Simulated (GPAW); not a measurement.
Consider TaS2 (R-3m).

```
Ta S
1.0
     1.66000    0.95840    6.09667
    -1.66000    0.95840    6.09667
     0.00000   -1.91680    6.09667
Ta S
1 2
Direct
  0.00000 0.00000 0.00000
  0.75000 0.75000 0.75000
  0.25000 0.25000 0.25000
```

Absorber: atom 2, with 3 Ta at 2.45 Å (pyramidal, site symmetry 3m). Method: GPAW, LDA, excited-electron core hole (neutral cell), 9-atom cell with 5.8 Å between holes, 4×4×4 k points, dipole transitions, Gaussian full width 0.9 eV up to 4 eV, rising linearly to 3.5 eV at 25 eV, without spin-orbit coupling.

The database entry behind the starting cell has ideal inner coordinates that were not refined, so it need not match the best structure at ambient conditions.

Question: Predict the near-edge structure at the S K edge.

Main maxima up to 24 eV above the zero (height): 1.3 eV (1.07), 3.6 eV (1.81), 6.3 eV (1.17), 10.4 eV (1.36), 16.7 eV (0.92) and 21.8 eV (0.94). A K edge sees empty p states; the first features are S p mixed into the empty d states of the Ta neighbours, and the broad ones above probably into the cations' higher empty bands. The total-energy difference is 2473.55 eV. One term is added: -16.82 eV, since the hole is spin-paired here and a spin-polarised one costs that much less in the free atom (computed apart). The photon energy is then 2456.73 eV. The functional leaves an error in such absolute values: in the free atom LDA prices this hole 9.1 eV below PBE (computed apart), and PBE is itself good to a few eV.

The S K spectrum (energy from the lowest empty level; intensity scaled to a mean of 1 over the first 20 eV; polarised curves are means over the symmetry-equivalent atoms):

```
E (eV)  isotropic  ε ⊥ c  ε ∥ c
  -2.0       0.00   0.00   0.00
  -1.4       0.00   0.00   0.00
  -0.8       0.01   0.01   0.01
  -0.2       0.25   0.26   0.22
   0.4       0.90   1.00   0.69
   1.0       1.04   1.08   0.94
   1.6       0.98   0.96   1.03
   2.2       0.66   0.63   0.72
   2.8       0.85   1.04   0.48
   3.4       1.67   2.09   0.85
   4.0       1.48   1.68   1.10
   4.6       0.89   0.64   1.40
   5.2       0.84   0.47   1.57
   5.8       1.01   0.73   1.57
   6.4       1.16   1.00   1.50
   7.0       0.93   0.89   1.02
   7.6       0.93   0.88   1.05
   8.2       1.23   1.14   1.42
   8.8       1.35   1.27   1.52
   9.4       1.34   1.33   1.35
  10.0       1.35   1.45   1.15
  10.6       1.35   1.49   1.07
  11.2       1.26   1.38   1.01
  11.8       1.06   1.13   0.92
  12.4       0.87   0.90   0.81
  13.0       0.78   0.81   0.71
  13.6       0.73   0.78   0.64
  14.2       0.71   0.74   0.64
  14.8       0.72   0.72   0.72
  15.4       0.79   0.77   0.83
  16.0       0.87   0.86   0.89
  16.6       0.91   0.93   0.88
  17.2       0.90   0.94   0.82
  17.8       0.87   0.92   0.78
  18.4       0.86   0.89   0.81
  19.0       0.87   0.87   0.87
  19.6       0.89   0.87   0.93
  20.2       0.91   0.88   0.97
  20.8       0.93   0.89   0.99
  21.4       0.94   0.92   0.97
  22.0       0.94   0.95   0.93
  22.6       0.92   0.95   0.85
  23.2       0.87   0.92   0.76
  23.8       0.80   0.86   0.67
  24.4       0.73   0.80   0.61
  25.0       0.69   0.75   0.58
  25.6       0.67   0.72   0.58
  26.2       0.68   0.71   0.61
  26.8       0.70   0.73   0.65
  27.4       0.73   0.75   0.70
  28.0       0.76   0.77   0.76
  28.6       0.80   0.79   0.82
  29.2       0.84   0.82   0.88
  29.8       0.88   0.84   0.95
  30.4       0.92   0.86   1.03
  31.0       0.96   0.87   1.13
  31.6       1.01   0.89   1.24
```

The primitive cell holds an odd number of electrons, so a spin-paired run has to come out metallic; that is right for a metal, but some such compounds are magnetic or distorted insulators. The holes are only 5.8 Å apart, so the shape is probably not converged with cell size; no larger cell was run here. The mesh is coarse (0.33 Å⁻¹ between points), so small maxima may be mesh ripples. The structure is a published determination, not relaxed.

Measured cost of the runs behind these results (GPAW, LDA, TaS2, cutoff 430 eV), all on 2 MPI ranks of Arm Neoverse V2, shared host:

| run | atoms | k-mesh | spectrum's k-mesh | empty bands | core hole | wall time |
| --- | --- | --- | --- | --- | --- | --- |
| SCF | 3 | 9×9×9 | – | – | – | 74 s |
| core-level spectrum | 9 | 4×4×3 | 4×4×4 | 122 | XCH | 4.4 min |

[Banner, clock and machine lines of the logs are left out without a mark of their own.]

[Logs are printed without paths, hosts, clocks, repeated set-up lines and the standing remarks that a program may print on its own settings, such as how far it seeks lower states.]

[Hosts, paths, dates, database ids (printed as entryN), source tags and the programs' standing remarks are cut or masked in the printed files.]

[Lists of maxima count a maximum above −3 eV only where it reaches 4 % of the highest in the window and stands out from its surroundings by 2 % of it (1.5 % where it reaches 55 %); shoulders and weaker maxima are passed over, and of the rest the first, up to two pre-edge ones and the few strongest are named.]
